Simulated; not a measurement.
# LaCrGe3: easy axis and its convergence

Wanted: the anisotropy energy of LaCrGe3 on more than one mesh.

Method: LDA; plane-wave spin-polarised DFT, collinear, default PAW files, self-consistent single point.

In doubt: warnings of the run leave room for a lower electronic state (in some of the runs), so energies may not be the lowest and differences between runs may mislead.

## (1) Starting point

Symmetry: P6_3/mmc, No. 194, hexagonal system. Conventional cell: a = 6.200 Å, b = 6.200 Å, c = 5.766 Å, α = 90.00°, β = 90.00°, γ = 120.00°. Nearest to La lie 12 Ge at 3.11 to 3.25 Å. Nearest to Cr lie 6 Ge at 2.53 Å. Nearest to Ge lie 2 Cr at 2.53 Å and 2 Ge at 2.60 Å and 4 La at 3.11 to 3.25 Å. Farther neighbours are not listed.

## (2) The magnetic state

The anisotropy is taken about the ferromagnetic state from the start «ferro ++», the lowest with moments of 3 typed orders that finished (1 did not); other orders were not tried. Wavevectors q are in fractions of the reciprocal vectors of the smallest cell of the crystal, not of the conventional one.

File input.yaml:

```yaml
crystal:
  lattice:
    - [6.2004, 0.0, 0.0]
    - [-3.1002, 5.3697039136, 0.0]
    - [0.0, 0.0, 5.766]
  atoms:
    - { symbol: La, position: [0.3333333333, 0.6666666667, 0.75] }
    - { symbol: La, position: [0.6666666667, 0.3333333333, 0.25] }
    - { symbol: Cr, position: [0.0, 0.0, 0.0], spin: 2.5 }
    - { symbol: Cr, position: [0.0, 0.0, 0.5], spin: 2.5 }
    - { symbol: Ge, position: [0.19335, 0.3867, 0.25] }
    - { symbol: Ge, position: [0.80665, 0.19335, 0.75] }
    - { symbol: Ge, position: [0.6133, 0.80665, 0.25] }
    - { symbol: Ge, position: [0.80665, 0.6133, 0.75] }
    - { symbol: Ge, position: [0.19335, 0.80665, 0.25] }
    - { symbol: Ge, position: [0.3867, 0.19335, 0.75] }
magnetization:
  spin_polarized: true
kpoints:
  mp_grid: { grid: [6, 6, 6] }
hamiltonian:
  xc: lda
scf:
  occupations: { method: fermi_dirac, width: 0.05 }
checkpoint:
  write: ground.run
  compress: false
  write_wavefunctions: false
  write_every: 100000
```

Command:

```
$ dft run input.yaml --threads 8 --pin off --max-ram 16384MiB --backend cpu --events-out ev --progress --plain --runs-dir out
```

Numbers of over 12 decimals in the logs are rounded to 6 here.

What it wrote:

```text
Engine: dft, aarch64-unknown-linux-gnu
Pseudopotentials: kind: paw
Pseudopotential: La, paw, valence charge 11, recommended cutoff 420 eV (normal), La.paw
Pseudopotential: Cr, paw, valence charge 14, recommended cutoff 420 eV (normal), Cr.paw
Pseudopotential: Ge, paw, valence charge 14, recommended cutoff 420 eV (normal), Ge.paw
Functional definition: SPW92
  exchange = slater_x
  correlation = pw_c
Crystal: 10 atoms, lattice volume = 191.975 Å³
Basis set: ecut = 420 eV, 3769 PW (Γ)
Bands: 84, of which v1, the nominal top of the filled ones, is band 67 counted from 1 (66 counted from 0)
Symmetry: 24 space group operations
Space group: P63/mmc (ITA 194), of the structure as read, at distance tolerance 5.8e-5 Å
Magnetic group: BNS 194.263 (UNI 1493), of the structure as read, at distance tolerance 5.8e-5 Å
k-points: 28 of 216
Non-local potential: La, projectors of the file, l = 0: 3, l = 1: 2, l = 2: 2, l = 3: 3
Non-local potential: Cr, projectors of the file, l = 0: 3, l = 1: 2, l = 2: 3, l = 3: 1
Non-local potential: Ge, projectors of the file, l = 0: 2, l = 1: 2, l = 2: 3, l = 3: 1
PAW form: soft (Blöchl's): semilocal exchange-correlation on the pseudo side does not see the compensation charge
PAW frozen core: La, regenerated for the run's functional, and the local potential with it (the file was generated under x = pbe(κ = 0.804, μ = 0.219515), c = pbe(β = 0.066725))
PAW frozen core: Cr, regenerated for the run's functional, and the local potential with it (the file was generated under x = pbe(κ = 0.804, μ = 0.219515), c = pbe(β = 0.066725))
PAW frozen core: Ge, regenerated for the run's functional, and the local potential with it (the file was generated under x = pbe(κ = 0.804, μ = 0.219515), c = pbe(β = 0.066725))
PAW one-centre angular grid: La, 590 points (default); XC on 64 Gauss nodes
PAW one-centre angular grid: Cr, 590 points (default); XC on 64 Gauss nodes
PAW one-centre angular grid: Ge, 590 points (default); XC on 64 Gauss nodes
Initial density: superposition of atomic densities (chi_scale 0.1, normalization cell, long waves kept (reshape's long-wave potential 0.00 eV rms))
Starting moments: Σ|m| = 5 μB on 2 of 10 sites
Initial wavefunctions: pseudopotential atomic-orbital guess
Functional: x = slater, c = lda
SCF iter   1: F=—  HF=-44087.602918 eV  |F-HF|=—  |Δ(HF+E_count)|=         —  Δρ=1.48e-1 (↑1.48e-1 ↓5.33e-2)  dr2=1.26e2  dr2_m=4.36e0  M=1.520 μB ∫|m|=1.888 μB  β_m=0.30  ethr=3.10e-3  ⟨swp⟩=5.9  Hψ=14803  notcnv=0
Mixer restart at iter 1: flushing history
preconditioner: auto → Kerker (q_TF=auto, 2.570 Å⁻¹)  [metal: Δε(μ)=0.017 eV  Ē_g=16.434 eV  σ=0.050 eV  W_gap=0.08  n_scr=58 (ndim 8)  ℏωp=28.6 eV  f_vac=0.000  D(μ)=4.59/eV (n_scr^D=26)]
spin=Collinear: Kerker preconditioning applied to the charge; magnetization (m = ρ↑ − ρ↓) channel mixes plain (no charge-response kernel on spin).
SCF iter   2: F=—  HF=-44096.839394 eV  |F-HF|=—  |Δ(HF+E_count)|=    9.24e0  Δρ=1.97e-2 (↑1.97e-2 ↓1.69e-2)  dr2=2.37e0  dr2_m=1.65e-1  M=2.523 μB ∫|m|=3.429 μB  β_m=0.30  ethr=3.10e-3  ⟨swp⟩=6.2  Hψ=16553  notcnv=0  defer=3
SCF iter   3: F=—  HF=-44096.596371 eV  |F-HF|=—  |Δ(HF+E_count)|=   2.43e-1  Δρ=1.34e-2 (↑1.34e-2 ↓1.22e-2)  dr2=8.93e-1  dr2_m=7.46e-2  M=2.535 μB ∫|m|=3.476 μB  β_m=0.56  ethr=1.77e-3  ⟨swp⟩=3.4  Hψ=6717  notcnv=0  defer=145
SCF iter   4: F=—  HF=-44097.176359 eV  |F-HF|=—  |Δ(HF+E_count)|=   5.80e-1  Δρ=7.49e-3 (↑7.49e-3 ↓6.31e-3)  dr2=5.44e-1  dr2_m=2.79e-3  M=2.547 μB ∫|m|=3.542 μB  β_m=0.64  ethr=6.67e-4  ⟨swp⟩=3.6  Hψ=9812  notcnv=0  defer=168
SCF iter   5: F=—  HF=-44097.423721 eV  |F-HF|=—  |Δ(HF+E_count)|=   2.47e-1  Δρ=5.97e-3 (↑5.97e-3 ↓4.11e-3)  dr2=4.18e-1  dr2_m=2.20e-3  M=2.543 μB ∫|m|=3.537 μB  β_m=0.71  ethr=4.06e-4  ⟨swp⟩=3.6  Hψ=6730  notcnv=0  defer=192
SCF iter   6: F=—  HF=-44097.463027 eV  |F-HF|=—  |Δ(HF+E_count)|=   3.93e-2  Δρ=1.70e-3 (↑1.70e-3 ↓1.02e-3)  dr2=4.74e-2  dr2_m=8.45e-4  M=2.536 μB ∫|m|=3.528 μB  β_m=0.77  ethr=3.12e-4  ⟨swp⟩=3.9  Hψ=7400  notcnv=0  defer=254
SCF iter   7: F=—  HF=-44097.456705 eV  |F-HF|=—  |Δ(HF+E_count)|=   6.32e-3  Δρ=9.51e-4 (↑9.51e-4 ↓4.92e-4)  dr2=5.21e-3  dr2_m=6.06e-4  M=2.546 μB ∫|m|=3.562 μB  β_m=0.80  ethr=3.54e-5  ⟨swp⟩=3.8  Hψ=8221  notcnv=0  defer=295
SCF iter   8: F=—  HF=-44097.455216 eV  |F-HF|=—  |Δ(HF+E_count)|=   1.49e-3  Δρ=7.35e-4 (↑7.35e-4 ↓1.83e-4)  dr2=2.39e-3  dr2_m=1.64e-4  M=2.551 μB ∫|m|=3.582 μB  β_m=0.90  ethr=3.88e-6  ⟨swp⟩=2.0  Hψ=8521  notcnv=0  defer=295
SCF iter   9: F=—  HF=-44097.455349 eV  |F-HF|=—  |Δ(HF+E_count)|=   1.32e-4  Δρ=1.13e-4 (↑1.13e-4 ↓9.60e-5)  dr2=6.94e-5  dr2_m=1.40e-5  M=2.552 μB ∫|m|=3.589 μB  β_m=0.95  ethr=1.78e-6  ⟨swp⟩=2.0  Hψ=5542  notcnv=0  defer=295
SCF iter  10: F=—  HF=-44097.455333 eV  |F-HF|=—  |Δ(HF+E_count)|=   1.59e-5  Δρ=5.55e-5 (↑5.55e-5 ↓1.79e-5)  dr2=1.85e-5  dr2_m=7.76e-7  M=2.553 μB ∫|m|=3.594 μB  β_m=0.97  ethr=5.18e-8  ⟨swp⟩=2.0  Hψ=8099  notcnv=0  defer=295
SCF iter  11: F=—  HF=-44097.455335 eV  |F-HF|=—  |Δ(HF+E_count)|=   2.12e-6  Δρ=8.69e-6 (↑8.69e-6 ↓8.68e-6)  dr2=1.08e-6  dr2_m=9.35e-10  M=2.553 μB ∫|m|=3.595 μB  β_m=0.99  ethr=1.38e-8  ⟨swp⟩=2.0  Hψ=6229  notcnv=0  defer=295
SCF iter  12: F=—  HF=-44097.455335 eV  |F-HF|=—  |Δ(HF+E_count)|=   3.80e-7  Δρ=5.61e-6 (↑5.61e-6 ↓1.92e-6)  dr2=1.57e-7  dr2_m=8.61e-9  M=2.553 μB ∫|m|=3.595 μB  β_m=0.99  ethr=8.08e-10  ⟨swp⟩=2.0  Hψ=7564  notcnv=0  defer=295
SCF iter  13: F=—  HF=-44097.455335 eV  |F-HF|=—  |Δ(HF+E_count)|=   2.07e-8  Δρ=3.04e-7 (↑2.68e-7 ↓3.04e-7)  dr2=4.80e-10  dr2_m=4.25e-11  M=2.553 μB ∫|m|=3.595 μB  β_m=0.98  ethr=1.17e-10  ⟨swp⟩=2.1  Hψ=6277  notcnv=0  defer=295
SCF iter  14: F=-44097.455335 eV  HF=-44097.455335 eV  |F-HF|=3.30e-9  |Δ(HF+E_count)|=  6.40e-10  Δρ=5.74e-7 (↑5.74e-7 ↓4.11e-7)  dr2=3.39e-9  dr2_m=1.31e-11  M=2.553 μB ∫|m|=3.595 μB  ethr=1.00e-12  ⟨swp⟩=8.7  Hψ=20146  notcnv=0
SCF 1 converged in 14 iterations: F = -44097.455335 eV  dr2 = 3.39e-9
[...]
SCF converged after 14 iterations
Magnetization: 2.5530 μB (68.2765 up, 65.7235 down)
Absolute magnetization: 3.5960 μB (∫|ρ↑−ρ↓|, with the PAW one-centre terms)
Spin contamination: 0.1976 ħ² per cell (⟨S²⟩ above its minimum at these occupations)
Per-site moments (μB) at R_I (Å): [(-0.047808, 1.284284), (-0.047808, 1.284284), (1.390687, 1.042706), (1.390687, 1.042706), (-0.028873, 1.042706), (-0.028873, 1.042706), (-0.028873, 1.042706), (-0.028873, 1.042706), (-0.028873, 1.042706), (-0.028873, 1.042706)]
Free energy (F): -44097.455335 eV
Harris-Foulkes:  -44097.455335 eV  (|F-HF|=3.30e-9)
Internal energy: -44097.419812 eV  (E = F + TS)
E sigma→0 (E₀):  -44097.437574 eV
Entropy (-TS):   -0.035523 eV (-3.552 meV/atom)
Fermi energy:    13.053502 eV
--- Per-component energies (eV) ---
  E_band       = -1026.984560
  E_kinetic    = 1747.623084
  E_local      = -17624.132501  (includes V_loc(G=0)·N_el)
  E_nonlocal   = 2898.080736
  E_hartree    = 7757.925826
  E_xc         = -1008.981266
  E_vxc        = -1046.163924  (∫ρ·V_xc dr)
  E_paw        = -24420.046783  (= ΣΔE_a)
  E_vpaw       = -2518.249982  (= ΣTr[D̂ρ^β])
  E_aug_tail   = 0.002467  (compensation charges beyond the density's cutoff)
  E_ewald      = -13460.717014
  E_core_change = 12.825640  (= ΣΔE_core)
  E_smearing   = -0.035523  (= −TS)
  E_closure    = -0.000000  (closes the sum)
  Σ components = -44097.455335   (vs F -44097.455335, Δ=0.00e0)
```

Run time: 27 s. Hardware: 8 threads of Arm Neoverse N1, shared host; peak memory 1.4 GiB; 3.3 min of CPU time.

The column dr2 measures how far the density is from self-consistency, as an energy; F and HF (Harris–Foulkes) agree once it is small.

Site moment by atom:

| atom | site moment (μB) |
| --- | --- |
| La1 | -0.05 |
| La2 | -0.05 |
| Cr3 | 1.39 |
| Cr4 | 1.39 |
| Ge5 | -0.03 |
| Ge6 | -0.03 |
| Ge7 | -0.03 |
| Ge8 | -0.03 |
| Ge9 | -0.03 |
| Ge10 | -0.03 |

## (3) Anisotropy on a 8×8×8 mesh

Without spin–orbit coupling the computed energy does not depend on the moments' direction. This run adds it in second variation and turns the moments along several directions.

Edit input.yaml of step 2 so:

```diff
@@ -8,4 +8,4 @@
     - { symbol: La, position: [0.6666666667, 0.3333333333, 0.25] }
-    - { symbol: Cr, position: [0.0, 0.0, 0.0], spin: 2.5 }
-    - { symbol: Cr, position: [0.0, 0.0, 0.5], spin: 2.5 }
+    - { symbol: Cr, position: [0.0, 0.0, 0.0], spin: 1.4 }
+    - { symbol: Cr, position: [0.0, 0.0, 0.5], spin: 1.4 }
     - { symbol: Ge, position: [0.19335, 0.3867, 0.25] }
@@ -24,6 +24,9 @@
   occupations: { method: fermi_dirac, width: 0.05 }
+  lower_state_search: "off"
+output:
+  eigenstates:
+    nscf_kmesh: { grid: [8, 8, 8] }
+    top_band: c134
+    magnetocrystalline_anisotropy: {}
 checkpoint:
-  write: ground.run
-  compress: false
-  write_wavefunctions: false
-  write_every: 100000
+  read: ground.run
```

What it wrote:

```text
Warning: checkpoint.read: spin seed differs: saved …, current …; the loaded state replaces the seed-built initial guess (but the starting_ns of a DFT+U solve that opens without the state's occupation matrices), so the run may converge into the producing seed's basin, or, where the symmetry group that follows from this deck's starting moments and starting_ns does not hold the saved magnetisation, lose that magnetisation at its first build. Where atoms have moved since the state was saved, this difference can also decide whether moments are moved with them. A self-consistent run of this deck without the state starts from its starting moments and, under a DFT+U term, its starting_ns
[...]
Crystal: 10 atoms, lattice volume = 191.975 Å³
Basis set: ecut = 420 eV, 3769 PW (Γ)
Bands: 83, of which v1, the nominal top of the filled ones, is band 67 counted from 1 (66 counted from 0)
[... 1 set-up line left out ...]
[...]
k-points: 28 of 216
[...]
Stability of the state it starts from, as read at its close in the collinear treatment: not read negative (Ritz values of 1 − χ₀K, real part plus size of imaginary part, from 0.64 to 0.76, by its mixing steps under the symmetry group of the SCF that read it); its run was given moments
Starting moments: Σ|m| = 2.8 μB on 2 of 10 sites; this step starts from the density that it was given
[...]
iter 1 solved again at ethr=8.48e-8 eV; its pass at ethr=3.10e-3 eV (dr2=1.14e-4 eV) is discarded
SCF iter   1: F=—  HF=-44097.455306 eV  |F-HF|=—  |Δ(HF+E_count)|=         —  Δρ=6.00e-7 (↑6.00e-7 ↓4.27e-7)  dr2=3.04e-9  dr2_m=1.95e-11  M=2.553 μB ∫|m|=3.595 μB  β_m=0.30  ethr=8.48e-8  ⟨swp⟩=4.0  Hψ=30075  notcnv=0
eigensolver tolerance schedule: the retry pair's looser diagonalisation over-reported the residual by 37323.43 of it (diagonalisation noise at an unbounded share of the residual, at the tolerance the schedule requests for it); recorded, not acted on — ethr = c·dr2/N_el stays at c = 1.0e-1
[...]
SCF iter   2: F=—  HF=-44097.455335 eV  |F-HF|=—  |Δ(HF+E_count)|=   2.95e-5  Δρ=3.59e-7 (↑3.59e-7 ↓2.74e-7)  dr2=8.24e-10  dr2_m=4.24e-12  M=2.553 μB ∫|m|=3.595 μB  β_m=0.24  ethr=2.27e-12  ⟨swp⟩=8.2  Hψ=18695  notcnv=0
SCF iter   3: F=-44097.455335 eV  HF=-44097.455335 eV  |F-HF|=1.16e-10  |Δ(HF+E_count)|=  7.28e-11  Δρ=8.37e-8 (↑8.37e-8 ↓6.81e-8)  dr2=7.96e-11  dr2_m=8.05e-13  M=2.553 μB ∫|m|=3.595 μB  ethr=1.00e-12  ⟨swp⟩=1.3  Hψ=10069  notcnv=0
SCF 1 converged in 3 iterations: F = -44097.455335 eV  dr2 = 7.96e-11
[...]
NSCF: frozen V_eff on 50 k-points
Magnetocrystalline anisotropy: 0 of 50 k-points coupled
Magnetocrystalline anisotropy: 20 of 50 k-points coupled
Magnetocrystalline anisotropy: 40 of 50 k-points coupled
Magnetocrystalline anisotropy: 50 of 50 k-points coupled
SCF converged after 3 iterations
Magnetization: 2.5530 μB (68.2765 up, 65.7235 down)
Absolute magnetization: 3.5960 μB (∫|ρ↑−ρ↓|, with the PAW one-centre terms)
[...]
Per-site moments (μB) at R_I (Å): [(-0.047808, 1.284284), (-0.047808, 1.284284), (1.390689, 1.042706), (1.390689, 1.042706), (-0.028873, 1.042706), (-0.028873, 1.042706), (-0.028873, 1.042706), (-0.028873, 1.042706), (-0.028873, 1.042706), (-0.028873, 1.042706)]
Free energy (F): -44097.455335 eV
[...]
Internal energy: -44097.419812 eV  (E = F + TS)
E sigma→0 (E₀):  -44097.437573 eV
Entropy (-TS):   -0.035523 eV (-3.552 meV/atom)
Fermi energy:    13.053496 eV
[...]
--- Band table (eV; the first three rows and the last of 56) ---
  k-point 0 ↑: bands = [... 63 lower, 11.3656, 12.1281, 12.1281, 12.6382, 12.6382, 13.3139, 13.3844, 13.3844, ... 12 higher]
  k-point 1 ↑: bands = [... 63 lower, 11.4939, 12.2898, 12.2898, 12.5991, 12.6893, 12.6893, 13.4851, 13.4851, ... 12 higher]
  k-point 2 ↑: bands = [... 63 lower, 11.6209, 12.2253, 12.5803, 12.5803, 12.7787, 12.7787, 13.1311, 13.9296, ... 12 higher]
  k-point 27 ↓: bands = [... 63 lower, 11.6874, 12.5399, 12.5399, 13.0217, 13.0217, 13.6004, 13.6004, 14.1994, ... 12 higher]
```

The job ended after 2.1 min (8 threads; peak memory 2.8 GiB).

This step gave:

```yaml
free_energy: -44097.4553 eV
magnetization: 2.553 μB
symmetry_operations: 24
final_state: ferromagnetic
kernel_scale: 1.023
goldstone_residual: 0.006460
uniaxial_constants_k1_k2: 0.2587, 8.45e-5 meV
k1_k2_by_tetrahedra: 0.2730, -0.002006 meV
```

Force theorem, second variation; meV a cell from the first direction. Anisotropy, by row:

```csv
x,y,z,energy (meV),energy tetrahedra (meV),beyond first order (meV),spread (meV),spread tetrahedra (meV),on atom La1 (meV),on atom La2 (meV),on atom Cr3 (meV),on atom Cr4 (meV),on atom Ge5 (meV)
0,0,1,0,0,6.15e-5,0,0,0,0,0,0,0
1,0,0,0.2588,0.2726,4.81e-5,0.07229,0.2452,0.05772,0.05772,0.0605,0.0605,0.008535
0.866,0.5,0,0.2588,0.2694,4.81e-5,0.0723,0.2408,0.05772,0.05772,0.0605,0.0605,0.006012
0.7071,0,0.7071,0.1294,0.1362,4.78e-5,0.03601,0.09372,0.02883,0.02883,0.03026,0.03026,0.004271
```

Energies count from the first direction. The columns «spread» are the scatter between sub-meshes. A cell here is the cell of the run, with 10 atoms. «Beyond first order» is the run's estimate of what its approximation leaves out. The last columns give the parts found on single atoms (the first five of 10), which need not add up to the whole.

The directions spread over 0.259 meV a cell, the easiest of those tried, (0.00, 0.00, 1.00), lying 0° from the conventional c axis. The largest of the run's measures of uncertainty (scatter between sub-meshes where computed, gap between the sums, terms beyond first order) is 0.245 meV.

## (4) Anisotropy on a 10×10×10 mesh

Differences of this size are sensitive to the sampling, so the pass is repeated on another mesh.

Edit input.yaml of step 3 so:

```diff
@@ -27,3 +27,3 @@
   eigenstates:
-    nscf_kmesh: { grid: [8, 8, 8] }
+    nscf_kmesh: { grid: [10, 10, 10] }
     top_band: c134
```

What it wrote:

```text
[...]
Crystal: 10 atoms, lattice volume = 191.975 Å³
Basis set: ecut = 420 eV, 3769 PW (Γ)
Bands: 83, of which v1, the nominal top of the filled ones, is band 67 counted from 1 (66 counted from 0)
[... 1 set-up line left out ...]
[...]
k-points: 28 of 216
[...]
SCF iter   3: F=-44097.455335 eV  HF=-44097.455335 eV  |F-HF|=1.16e-10  |Δ(HF+E_count)|=  7.28e-11  Δρ=8.37e-8 (↑8.37e-8 ↓6.81e-8)  dr2=7.96e-11  dr2_m=8.05e-13  M=2.553 μB ∫|m|=3.595 μB  ethr=1.00e-12  ⟨swp⟩=1.3  Hψ=10069  notcnv=0
SCF 1 converged in 3 iterations: F = -44097.455335 eV  dr2 = 7.96e-11
[...]
Magnetocrystalline anisotropy: 0 of 84 k-points coupled
Magnetocrystalline anisotropy: 20 of 84 k-points coupled
[...]
Magnetocrystalline anisotropy: 84 of 84 k-points coupled
SCF converged after 3 iterations
Magnetization: 2.5530 μB (68.2765 up, 65.7235 down)
Absolute magnetization: 3.5960 μB (∫|ρ↑−ρ↓|, with the PAW one-centre terms)
[...]
Per-site moments (μB) at R_I (Å): [(-0.047808, 1.284284), (-0.047808, 1.284284), (1.390689, 1.042706), (1.390689, 1.042706), (-0.028873, 1.042706), (-0.028873, 1.042706), (-0.028873, 1.042706), (-0.028873, 1.042706), (-0.028873, 1.042706), (-0.028873, 1.042706)]
Free energy (F): -44097.455335 eV
[...]
Internal energy: -44097.419812 eV  (E = F + TS)
E sigma→0 (E₀):  -44097.437573 eV
Entropy (-TS):   -0.035523 eV (-3.552 meV/atom)
Fermi energy:    13.053496 eV
[...]
--- Band table (eV; the first three rows and the last of 56) ---
  k-point 0 ↑: bands = [... 63 lower, 11.3656, 12.1281, 12.1281, 12.6382, 12.6382, 13.3139, 13.3844, 13.3844, ... 12 higher]
  k-point 1 ↑: bands = [... 63 lower, 11.4939, 12.2898, 12.2898, 12.5991, 12.6893, 12.6893, 13.4851, 13.4851, ... 12 higher]
  k-point 2 ↑: bands = [... 63 lower, 11.6209, 12.2253, 12.5803, 12.5803, 12.7787, 12.7787, 13.1311, 13.9296, ... 12 higher]
  k-point 27 ↓: bands = [... 63 lower, 11.6874, 12.5399, 12.5399, 13.0217, 13.0217, 13.6004, 13.6004, 14.1994, ... 12 higher]
```

Wall time 3.3 min (8 threads); peak memory 3.7 GiB.

Read from the output:

```yaml
free_energy: -44097.4553 eV
magnetization: 2.553 μB
symmetry_operations: 24
final_state: ferromagnetic
kernel_scale: 1.021
goldstone_residual: 0.006455
uniaxial_constants_k1_k2: 0.2667, -4.09e-5 meV
k1_k2_by_tetrahedra: 0.3441, 0.04008 meV
```

Force theorem, second variation; meV a cell from the first direction. Anisotropy, by row:

| x | y | z | energy (meV) | energy tetrahedra (meV) | beyond first order (meV) | spread (meV) | spread tetrahedra (meV) | on atom La1 (meV) | on atom La2 (meV) | on atom Cr3 (meV) | on atom Cr4 (meV) | on atom Ge5 (meV) |
| --- | --- | --- | --- | --- | --- | --- | --- | --- | --- | --- | --- | --- |
| 0 | 0 | 1 | 0 | 0 | 5.92e-5 | 0 | 0 | 0 | 0 | 0 | 0 | 0 |
| 1 | 0 | 0 | 0.2667 | 0.3841 | 5.01e-5 | 0.08743 | 0.3505 | 0.05848 | 0.05848 | 0.06265 | 0.06265 | 0.009637 |
| 0.866 | 0.5 | 0 | 0.2667 | 0.3843 | 5.01e-5 | 0.09246 | 0.3877 | 0.05848 | 0.05848 | 0.06265 | 0.06265 | 0.006766 |
| 0.7071 | 0 | 0.7071 | 0.1333 | 0.1821 | 4.77e-5 | 0.04362 | 0.1762 | 0.02921 | 0.02921 | 0.03136 | 0.03136 | 0.004817 |

The directions spread over 0.267 meV a cell, the easiest of those tried, (0.00, 0.00, 1.00), lying 0° from the conventional c axis. The largest of the run's measures of uncertainty (scatter between sub-meshes where computed, gap between the sums, terms beyond first order) is 0.388 meV.

## (5) Convergence

```csv
mesh,range of energies (meV a cell),"easiest, from c (°)",time
8×8×8,0.259,0,2.1 min
10×10×10,0.267,0,3.3 min
```

## (6) Summary of results

```json
{
 "easiest direction tried": "(0.00, 0.00, 1.00)",
 "angle of the lowest from c": "0°",
 "spread of the directions' energies": "0.267 meV a cell"
}
```

What this shows: On the finest mesh the easiest of the directions tried lies 0° from the c axis, and turning to the hardest one tried costs 0.267 meV a cell of 10 atoms; the run's largest measure of uncertainty is 0.388 meV. Between the last two meshes the direction of the smeared sum stays and the size goes from 0.259 to 0.267 meV.

**Limits.** The anisotropy comes from the force theorem. The anisotropy from dipole–dipole forces, which matters for large moments, is not included. The cell is a database entry; whether it is the phase that this substance takes at low temperature was not checked, so the results belong to this structure alone.

[Logs and program files are shortened in this print: banners, set-up blocks, solver, clock and traceback lines can be left out without a mark of their own.]

[Logs are printed without paths, hosts, clocks, repeated set-up lines and the standing remarks that a program may print on its own settings, such as how far it seeks lower states.]

[Hosts, paths, dates, database ids (printed as entryN), source tags and the programs' standing remarks are cut or masked in the printed files.]

[Where a cell is said to come from a database of computed structures, the database is the Materials Project.]
